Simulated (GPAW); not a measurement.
**CuPd (Skaergaardite, Pm-3m): the Cu K absorption edge**

Aim: the near-edge shape at the Cu K edge of CuPd (Skaergaardite, Pm-3m), and what the core hole does to it.

Calculated with GPAW 26.7.0; X-ray absorption from dipole matrix elements to empty bands, plane-wave PAW LDA.

This is a report of a sequence of runs, with most program output left out.

The database entry behind the starting cell differs from later determinations by our own check (about 0.35 % long), so it need not match the best structure at ambient conditions.

## 1. The structure

The structure is cubic, space group Pm-3m (No. 221). Conventional cell: a = 2.988 Å, b = 2.988 Å, c = 2.988 Å, α = 90.00°, β = 90.00°, γ = 90.00°. Nearest to Pd lie 8 Cu at 2.59 Å. Nearest to Cu lie 8 Pd at 2.59 Å. Farther neighbours are not listed.

As a file:

```
Pd Cu
1.0
     2.98800    0.00000    0.00000
     0.00000    2.98800    0.00000
     0.00000    0.00000    2.98800
Pd Cu
1 1
Direct
  0.50000 0.50000 0.50000
  0.00000 0.00000 0.00000
```

## 2. The field without a hole

A plain self-consistent run shows whether there is a gap, which decides the set-up of the core-hole run.

scf.py

```python
import numpy as np
from ase import Atoms
from ase.parallel import parprint, paropen
from gpaw import GPAW, PW, FermiDirac, Mixer, MixerDif, setup_paths
from gpaw.test import gen
setup_paths.insert(0, '.')
gen('Cu', name='nch1s', xcname='LDA', corehole=(1, 0, 0), write_xml=True)
from gpaw.mpi import world
world.barrier()

atoms = Atoms('PdCu',
    cell=[[2.988, 0, 0],
     [0, 2.988, 0],
     [0, 0, 2.988]],
    scaled_positions=[[0.5, 0.5, 0.5],
     [0, 0, 0]],
    pbc=True)
atoms.calc = calc = GPAW(legacy_gpaw=True, mode=PW(430), xc='LDA', setups={1: 'nch1s'},
    kpts={'size': (8, 8, 8), 'gamma': True}, occupations=FermiDirac(0.05),
    charge=0, mixer=Mixer(0.1, 5, 50), maxiter=150,
    convergence={'density': 0.0001}, txt='scf.txt')
energy = atoms.get_potential_energy() + calc.get_reference_energy()
ef = calc.get_fermi_level()
out = dict(energy=energy, fermi=ef, forces=atoms.get_forces().tolist())
parprint(f'all-electron energy {energy:.4f} eV, Fermi level {ef:.4f} eV')
ev = np.array([[calc.get_eigenvalues(k, s) for k in range(len(calc.get_ibz_k_points()))] for s in range(calc.get_number_of_spins())])
out['homo'], out['lumo'], out['counts'] = ev[ev < ef].max(), ev[ev > ef].min(), sorted(set((ev < ef).sum((0, 2)).tolist()))
out['filled'] = (ev[:, 0] < ef).sum(1).tolist()
import json
with paropen('out.json', 'w') as f:
    json.dump(out, f)
```

Launch:

```console
$ OMP_NUM_THREADS=1 mpirun -n 4 gpaw python scf.py
```

Run time: 5.3 s. Hardware: 4 MPI ranks of Arm Neoverse V2, shared host; peak memory 0.16 GiB.

The mesh shows no gap, so the system is treated as a metal and the core electron is put at the Fermi level (neutral cell).

## 3. Spectrum without a core hole, Cu atom 2

This cheap baseline ignores the attraction of the hole: it shows the absorber's empty states as they are in the ground state. The data set with a hole of occupation 0 only carries the core orbital.

The absorber has 8 Pd at 2.59 Å and 6 Cu at 2.99 Å (cube and octahedron, as in bcc, site symmetry m-3m).

xas.py

```python
import numpy as np
from ase import Atoms
from ase.parallel import parprint, paropen
from gpaw import GPAW, PW, FermiDirac, Mixer, MixerDif, setup_paths
from gpaw.test import gen
setup_paths.insert(0, '.')
gen('Cu', name='nch1s', xcname='LDA', corehole=(1, 0, 0), write_xml=True)
from gpaw.mpi import world
world.barrier()

atoms = Atoms('PdCu',
    cell=[[2.988, 0, 0],
     [0, 2.988, 0],
     [0, 0, 2.988]],
    scaled_positions=[[0.5, 0.5, 0.5],
     [0, 0, 0]],
    pbc=True)
atoms.calc = calc = GPAW(legacy_gpaw=True, mode=PW(430), xc='LDA', setups={1: 'nch1s'},
    kpts={'size': (11, 11, 11), 'gamma': True}, occupations=FermiDirac(0.1),
    charge=0, mixer=Mixer(0.1, 5, 50), maxiter=150,
    convergence={'density': 0.0001}, txt='scf.txt')
energy = atoms.get_potential_energy() + calc.get_reference_energy()
ef = calc.get_fermi_level()
out = dict(energy=energy, fermi=ef, forces=atoms.get_forces().tolist())
parprint(f'all-electron energy {energy:.4f} eV, Fermi level {ef:.4f} eV')
ev = np.array([[calc.get_eigenvalues(k, s) for k in range(len(calc.get_ibz_k_points()))] for s in range(calc.get_number_of_spins())])
out['homo'], out['lumo'], out['counts'] = ev[ev < ef].max(), ev[ev > ef].min(), sorted(set((ev < ef).sum((0, 2)).tolist()))
out['filled'] = (ev[:, 0] < ef).sum(1).tolist()

from ase.units import Ha
from gpaw.xas import dipole_matrix_elements
nb = int(calc.get_number_of_electrons() / 2) + 24
top = nb
nscf = calc.fixed_density(kpts={'size': (9, 9, 9), 'gamma': True},
    convergence={'eigenstates': 1.0}, txt='nscf.txt')
nscf.diagonalize_full_hamiltonian(nbands=nb)
cell = atoms.cell.array
ops = [cell.T @ U.T @ np.linalg.inv(cell.T) for U in nscf.wfs.kd.symmetry.op_scc]
E = np.arange(-25, 34, 0.1)
fwhm = np.interp(E, [4, 25], [1.55, 3.5])
Y, X, zero, highest = 0, 0, 1e9, 1e9
for spin in range(nscf.get_number_of_spins()):
    wfs = nscf.wfs
    A = dipole_matrix_elements(wfs.setups[1])
    eps = np.zeros((wfs.kd.nibzkpts, nb))
    d = np.zeros((3, A.shape[1], wfs.kd.nibzkpts, nb), complex)
    for kpt in wfs.kpt_u:
        if kpt.s == spin and 1 in kpt.P_ani:
            eps[kpt.k] = kpt.eps_n * Ha
            d[:, :, kpt.k] = (kpt.weight * wfs.nspins / 2) ** 0.5 * np.inner(A, kpt.P_ani[1])
    world.sum(eps)
    world.sum(d)
    T = np.einsum('amkn,bmkn->abkn', d, d.conj()).real
    T = sum(np.einsum('ai,ijkn,bj->abkn', R, T, R) for R in ops) / len(ops)
    empty = eps > ef
    zero, highest = min(zero, eps[empty].min()), min(highest, eps[:, top - 1].min())
    lines = [(eps, T, empty)] if spin == 0 else lines + [(eps, T, empty)]
for eps, T, empty in lines:
    f = np.einsum('aakn->akn', T).reshape(3, -1)
    x = eps.ravel() - zero
    w = np.interp(x, E, fwhm) / 2.35482
    g = np.exp(-0.5 * ((E[:, None] - x) / w) ** 2) / (w * (2 * np.pi) ** 0.5)
    Y = Y + (f * empty.ravel()) @ g.T
    X = X + (f * ~empty.ravel()) @ g.T
out.update(E=E.round(2).tolist(), xas=Y.tolist(), xes=X.tolist(), zero=zero, valid=highest - zero, nk=len(eps), nb=nb)
for i in range(0, len(E), 10):
    parprint(f'{E[i]:7.2f}', *(f'{v:10.3e}' for v in Y[:, i]))
import json
with paropen('out.json', 'w') as f:
    json.dump(out, f)
```

Launch:

```console
$ OMP_NUM_THREADS=1 mpirun -n 4 gpaw python xas.py
```

It took 9.5 s on 4 MPI ranks; peak memory 0.2 GiB.

The Cu K spectrum, Cu atom 2, no core hole (energy from the lowest empty level; intensity scaled to a mean of 1 over the first 20 eV):

```
E (eV)  intensity
  -2.0       0.00
  -1.4       0.01
  -0.8       0.04
  -0.2       0.11
   0.4       0.23
   1.0       0.39
   1.6       0.51
   2.2       0.53
   2.8       0.55
   3.4       0.58
   4.0       0.52
   4.6       0.44
   5.2       0.44
   5.8       0.43
   6.4       0.45
   7.0       0.57
   7.6       0.75
   8.2       0.91
   8.8       1.08
   9.4       1.26
  10.0       1.40
  10.6       1.47
  11.2       1.52
  11.8       1.53
  12.4       1.51
  13.0       1.47
  13.6       1.43
  14.2       1.40
  14.8       1.36
  15.4       1.30
  16.0       1.25
  16.6       1.26
  17.2       1.31
  17.8       1.36
  18.4       1.36
  19.0       1.28
  19.6       1.17
  20.2       1.08
  20.8       1.02
  21.4       0.98
  22.0       0.94
  22.6       0.90
  23.2       0.86
  23.8       0.83
  24.4       0.83
  25.0       0.85
  25.6       0.89
  26.2       0.91
  26.8       0.91
  27.4       0.90
  28.0       0.88
  28.6       0.87
  29.2       0.88
  29.8       0.92
  30.4       0.99
  31.0       1.07
  31.6       1.13
```

Main maxima below 30 eV (height): 3.4 eV (0.58), 11.8 eV (1.53), 18.0 eV (1.37) and 26.6 eV (0.91). A K edge sees empty p states on the absorber.

The same matrix elements for filled bands give the Cu K emission of Cu atom 2 (ground-state approximation; energy from the lowest empty level, largest value 1):

```
E (eV)  emission
-24.00      0.00
-23.25      0.00
-22.50      0.00
-21.75      0.00
-21.00      0.00
-20.25      0.00
-19.50      0.00
-18.75      0.00
-18.00      0.00
-17.25      0.00
-16.50      0.00
-15.75      0.00
-15.00      0.00
-14.25      0.00
-13.50      0.00
-12.75      0.00
-12.00      0.00
-11.25      0.00
-10.50      0.00
 -9.75      0.00
 -9.00      0.00
 -8.25      0.01
 -7.50      0.03
 -6.75      0.07
 -6.00      0.18
 -5.25      0.39
 -4.50      0.72
 -3.75      0.98
 -3.00      0.97
 -2.25      0.84
 -1.50      0.64
 -0.75      0.41
  0.00      0.18
  0.75      0.04
  1.50      0.00
  2.25      0.00
  3.00      0.00
```

Emission maxima: -3.4 eV (1.00).

## 4. Supercell without a hole, the energy reference

The photon energy needs a difference of total energies, so the cell and mesh of the coming hole run are first run without a hole.

scf.py, as its differences from that of step 2:

```diff
@@ -10,11 +10,27 @@
 
-atoms = Atoms('PdCu',
-    cell=[[2.988, 0, 0],
-     [0, 2.988, 0],
-     [0, 0, 2.988]],
-    scaled_positions=[[0.5, 0.5, 0.5],
-     [0, 0, 0]],
+atoms = Atoms('Pd9Cu9',
+    cell=[[2.988, 0, 5.976],
+     [-5.976, 2.988, 0],
+     [0, -5.976, 2.988]],
+    scaled_positions=[[0.38888889, 0.94444444, 0.72222222],
+     [0.83333333, 0.16666667, 0.83333333],
+     [0.72222222, 0.61111111, 0.05555556],
+     [0.61111111, 0.05555556, 0.27777778],
+     [0.27777778, 0.38888889, 0.94444444],
+     [0.5, 0.5, 0.5],
+     [0.16666667, 0.83333333, 0.16666667],
+     [0.05555556, 0.27777778, 0.38888889],
+     [0.94444444, 0.72222222, 0.61111111],
+     [0, 0, 0],
+     [0.44444444, 0.22222222, 0.11111111],
+     [0.33333333, 0.66666667, 0.33333333],
+     [0.22222222, 0.11111111, 0.55555556],
+     [0.88888889, 0.44444444, 0.22222222],
+     [0.11111111, 0.55555556, 0.77777778],
+     [0.77777778, 0.88888889, 0.44444444],
+     [0.66666667, 0.33333333, 0.66666667],
+     [0.55555556, 0.77777778, 0.88888889]],
     pbc=True)
-atoms.calc = calc = GPAW(legacy_gpaw=True, mode=PW(430), xc='LDA', setups={1: 'nch1s'},
-    kpts={'size': (8, 8, 8), 'gamma': True}, occupations=FermiDirac(0.05),
+atoms.calc = calc = GPAW(legacy_gpaw=True, mode=PW(430), xc='LDA', setups={9: 'nch1s'},
+    kpts={'size': (4, 4, 4), 'gamma': True}, occupations=FermiDirac(0.1),
     charge=0, mixer=Mixer(0.1, 5, 50), maxiter=150,
```

Launch:

```console
$ OMP_NUM_THREADS=1 mpirun -n 4 gpaw python scf.py
```

It took 99 s on 4 MPI ranks; peak memory 0.4 GiB; 6.6 min of CPU time.

Reference energy: -1638532.303 eV with the cores included.

## 5. Spectrum with XCH, Cu atom 2

The holes are 6.7 Å apart. In GPAW the data set carries the hole's charge, so charge=0 means a charged cell and charge=-1 a neutral one. The excited electron is kept in the cell, where it fills the lowest empty states and screens the hole. After the field has converged, empty bands are computed with the density fixed and the dipole matrix elements are summed.

xas.py, as its differences from that of step 3:

```diff
@@ -6,3 +6,3 @@
 setup_paths.insert(0, '.')
-gen('Cu', name='nch1s', xcname='LDA', corehole=(1, 0, 0), write_xml=True)
+gen('Cu', name='fch1s', xcname='LDA', corehole=(1, 0, 1), write_xml=True)
 from gpaw.mpi import world
@@ -10,12 +10,28 @@
 
-atoms = Atoms('PdCu',
-    cell=[[2.988, 0, 0],
-     [0, 2.988, 0],
-     [0, 0, 2.988]],
-    scaled_positions=[[0.5, 0.5, 0.5],
-     [0, 0, 0]],
+atoms = Atoms('Pd9Cu9',
+    cell=[[2.988, 0, 5.976],
+     [-5.976, 2.988, 0],
+     [0, -5.976, 2.988]],
+    scaled_positions=[[0.38888889, 0.94444444, 0.72222222],
+     [0.83333333, 0.16666667, 0.83333333],
+     [0.72222222, 0.61111111, 0.05555556],
+     [0.61111111, 0.05555556, 0.27777778],
+     [0.27777778, 0.38888889, 0.94444444],
+     [0.5, 0.5, 0.5],
+     [0.16666667, 0.83333333, 0.16666667],
+     [0.05555556, 0.27777778, 0.38888889],
+     [0.94444444, 0.72222222, 0.61111111],
+     [0, 0, 0],
+     [0.44444444, 0.22222222, 0.11111111],
+     [0.33333333, 0.66666667, 0.33333333],
+     [0.22222222, 0.11111111, 0.55555556],
+     [0.88888889, 0.44444444, 0.22222222],
+     [0.11111111, 0.55555556, 0.77777778],
+     [0.77777778, 0.88888889, 0.44444444],
+     [0.66666667, 0.33333333, 0.66666667],
+     [0.55555556, 0.77777778, 0.88888889]],
     pbc=True)
-atoms.calc = calc = GPAW(legacy_gpaw=True, mode=PW(430), xc='LDA', setups={1: 'nch1s'},
-    kpts={'size': (11, 11, 11), 'gamma': True}, occupations=FermiDirac(0.1),
-    charge=0, mixer=Mixer(0.1, 5, 50), maxiter=150,
+atoms.calc = calc = GPAW(legacy_gpaw=True, mode=PW(430), xc='LDA', setups={9: 'fch1s'},
+    kpts={'size': (4, 4, 4), 'gamma': True}, occupations=FermiDirac(0.1),
+    charge=-1, mixer=Mixer(0.1, 5, 50), maxiter=150,
     convergence={'density': 0.0001}, txt='scf.txt')
@@ -31,10 +47,9 @@
 from gpaw.xas import dipole_matrix_elements
-nb = int(calc.get_number_of_electrons() / 2) + 24
-top = nb
-nscf = calc.fixed_density(kpts={'size': (9, 9, 9), 'gamma': True},
-    convergence={'eigenstates': 1.0}, txt='nscf.txt')
-nscf.diagonalize_full_hamiltonian(nbands=nb)
+nb = int(calc.get_number_of_electrons() / 2) + 190
+top, nb = nb, nb + 8 + nb // 12
+nscf = calc.fixed_density(kpts={'size': (5, 5, 5), 'gamma': True}, nbands=nb,
+    convergence={'bands': top, 'eigenstates': 1e-5}, maxiter=60, txt='nscf.txt')
 cell = atoms.cell.array
 ops = [cell.T @ U.T @ np.linalg.inv(cell.T) for U in nscf.wfs.kd.symmetry.op_scc]
-E = np.arange(-25, 34, 0.1)
+E = np.arange(-6, 34, 0.1)
 fwhm = np.interp(E, [4, 25], [1.55, 3.5])
@@ -43,3 +58,3 @@
     wfs = nscf.wfs
-    A = dipole_matrix_elements(wfs.setups[1])
+    A = dipole_matrix_elements(wfs.setups[9])
     eps = np.zeros((wfs.kd.nibzkpts, nb))
@@ -47,5 +62,5 @@
     for kpt in wfs.kpt_u:
-        if kpt.s == spin and 1 in kpt.P_ani:
+        if kpt.s == spin and 9 in kpt.P_ani:
             eps[kpt.k] = kpt.eps_n * Ha
-            d[:, :, kpt.k] = (kpt.weight * wfs.nspins / 2) ** 0.5 * np.inner(A, kpt.P_ani[1])
+            d[:, :, kpt.k] = (kpt.weight * wfs.nspins / 2) ** 0.5 * np.inner(A, kpt.P_ani[9])
     world.sum(eps)
```

Launch:

```console
$ OMP_NUM_THREADS=1 mpirun -n 4 gpaw python xas.py
```

The job ended after 7 min (4 MPI ranks; peak memory 0.72 GiB; 28 min of CPU time).

The Cu K spectrum, Cu atom 2, excited-electron core hole (neutral cell) (energy from the lowest empty level; intensity scaled to a mean of 1 over the first 20 eV):

```
E (eV)  intensity
  -2.0       0.00
  -1.5       0.00
  -1.0       0.02
  -0.5       0.07
   0.0       0.16
   0.5       0.30
   1.0       0.44
   1.5       0.54
   2.0       0.59
   2.5       0.60
   3.0       0.59
   3.5       0.58
   4.0       0.55
   4.5       0.52
   5.0       0.49
   5.5       0.46
   6.0       0.49
   6.5       0.61
   7.0       0.77
   7.5       0.93
   8.0       1.08
   8.5       1.25
   9.0       1.41
   9.5       1.52
  10.0       1.56
  10.5       1.56
  11.0       1.54
  11.5       1.51
  12.0       1.47
  12.5       1.41
  13.0       1.36
  13.5       1.33
  14.0       1.29
  14.5       1.24
  15.0       1.18
  15.5       1.13
  16.0       1.12
  16.5       1.14
  17.0       1.17
  17.5       1.18
  18.0       1.16
  18.5       1.12
  19.0       1.07
  19.5       1.01
  20.0       0.95
  20.5       0.90
  21.0       0.86
  21.5       0.82
  22.0       0.80
  22.5       0.79
  23.0       0.79
  23.5       0.79
  24.0       0.80
  24.5       0.80
  25.0       0.81
  25.5       0.82
  26.0       0.83
  26.5       0.85
  27.0       0.86
  27.5       0.87
  28.0       0.87
  28.5       0.88
  29.0       0.89
  29.5       0.92
  30.0       0.96
  30.5       1.01
  31.0       1.06
  31.5       1.10
  32.0       1.13
```

Main maxima below 30 eV (height): 2.6 eV (0.60), 10.2 eV (1.56) and 17.4 eV (1.18). 

The total-energy difference is 8990.29 eV. One term is added: -29.79 eV, since the hole is spin-paired here and a spin-polarised one costs that much less in the free atom (computed apart). The photon energy is then 8960.50 eV. The tabulated edge of the element is 8979 eV. The functional leaves an error in such absolute values: in the free atom LDA prices this hole 18.3 eV below PBE (computed apart), and PBE is itself good to a few eV.

## 6. Spectrum with FCH, Cu atom 2

The holes are 6.7 Å apart. In GPAW the data set carries the hole's charge, so charge=0 means a charged cell and charge=-1 a neutral one. The excited electron is left out and a uniform background balances the charge. After the field has converged, empty bands are computed with the density fixed and the dipole matrix elements are summed.

Changed against the first core-hole run: core hole to FCH.

xas.py, as its differences from that of step 5:

```diff
@@ -35,3 +35,3 @@
     kpts={'size': (4, 4, 4), 'gamma': True}, occupations=FermiDirac(0.1),
-    charge=-1, mixer=Mixer(0.1, 5, 50), maxiter=150,
+    charge=0, mixer=Mixer(0.1, 5, 50), maxiter=150,
     convergence={'density': 0.0001}, txt='scf.txt')
```

The job ended after 6.9 min (4 MPI ranks; peak memory 0.72 GiB; 28 min of CPU time).

```
E (eV)  first run  this run
  -2.0       0.00      0.00
  -1.0       0.02      0.01
   0.0       0.16      0.14
   1.0       0.44      0.41
   2.0       0.59      0.58
   3.0       0.59      0.60
   4.0       0.55      0.56
   5.0       0.49      0.50
   6.0       0.49      0.47
   7.0       0.77      0.72
   8.0       1.08      1.03
   9.0       1.41      1.36
  10.0       1.56      1.56
  11.0       1.54      1.55
  12.0       1.47      1.49
  13.0       1.36      1.39
  14.0       1.29      1.31
  15.0       1.18      1.21
  16.0       1.12      1.13
  17.0       1.17      1.17
  18.0       1.16      1.18
  19.0       1.07      1.10
  20.0       0.95      0.98
  21.0       0.86      0.88
  22.0       0.80      0.81
  23.0       0.79      0.79
  24.0       0.80      0.80
  25.0       0.81      0.81
  26.0       0.83      0.83
  27.0       0.86      0.86
  28.0       0.87      0.88
  29.0       0.89      0.89
  30.0       0.96      0.95
  31.0       1.06      1.05
  32.0       1.13      1.13
```

The scaled spectrum changes by 2 % r.m.s. The highest intensity below 24 eV goes from 10.2 eV (1.56) to 10.4 eV (1.57).

The photon energy of the zero moves by +0.00 eV.

## 7. Reference energy of the cell

The cell and mesh change for the next run, so it gets a reference energy of its own.

scf.py

```python
import numpy as np
from ase import Atoms
from ase.parallel import parprint, paropen
from gpaw import GPAW, PW, FermiDirac, Mixer, MixerDif, setup_paths
from gpaw.test import gen
setup_paths.insert(0, '.')
gen('Cu', name='nch1s', xcname='LDA', corehole=(1, 0, 0), write_xml=True)
from gpaw.mpi import world
world.barrier()

atoms = Atoms('PdCu',
    cell=[[2.988, 0, 0],
     [0, 2.988, 0],
     [0, 0, 2.988]],
    scaled_positions=[[0.5, 0.5, 0.5],
     [0, 0, 0]],
    pbc=True)
atoms.calc = calc = GPAW(legacy_gpaw=True, mode=PW(430), xc='LDA', setups={1: 'nch1s'},
    kpts={'size': (8, 8, 8), 'gamma': True}, occupations=FermiDirac(0.1),
    charge=0, mixer=Mixer(0.1, 5, 50), maxiter=150,
    convergence={'density': 0.0001}, txt='scf.txt')
energy = atoms.get_potential_energy() + calc.get_reference_energy()
ef = calc.get_fermi_level()
out = dict(energy=energy, fermi=ef, forces=atoms.get_forces().tolist())
parprint(f'all-electron energy {energy:.4f} eV, Fermi level {ef:.4f} eV')
ev = np.array([[calc.get_eigenvalues(k, s) for k in range(len(calc.get_ibz_k_points()))] for s in range(calc.get_number_of_spins())])
out['homo'], out['lumo'], out['counts'] = ev[ev < ef].max(), ev[ev > ef].min(), sorted(set((ev < ef).sum((0, 2)).tolist()))
out['filled'] = (ev[:, 0] < ef).sum(1).tolist()
import json
with paropen('out.json', 'w') as f:
    json.dump(out, f)
```

Launch:

```console
$ OMP_NUM_THREADS=1 mpirun -n 4 gpaw python scf.py
```

It took 5.3 s on 4 MPI ranks; peak memory 0.16 GiB; 21 s of CPU time.

(Continued in part 2 of 2.)

[Logs are printed without paths, hosts, clocks, repeated set-up lines and the standing remarks that a program may print on its own settings, such as how far it seeks lower states.]

[Hosts, paths, dates, database ids (printed as entryN), source tags and the programs' standing remarks are cut or masked in the printed files.]

[Lists of maxima count a maximum above −3 eV only where it reaches 4 % of the highest in the window and stands out from its surroundings by 2 % of it (1.5 % where it reaches 55 %); shoulders and weaker maxima are passed over, and of the rest the first, up to two pre-edge ones and the few strongest are named.]
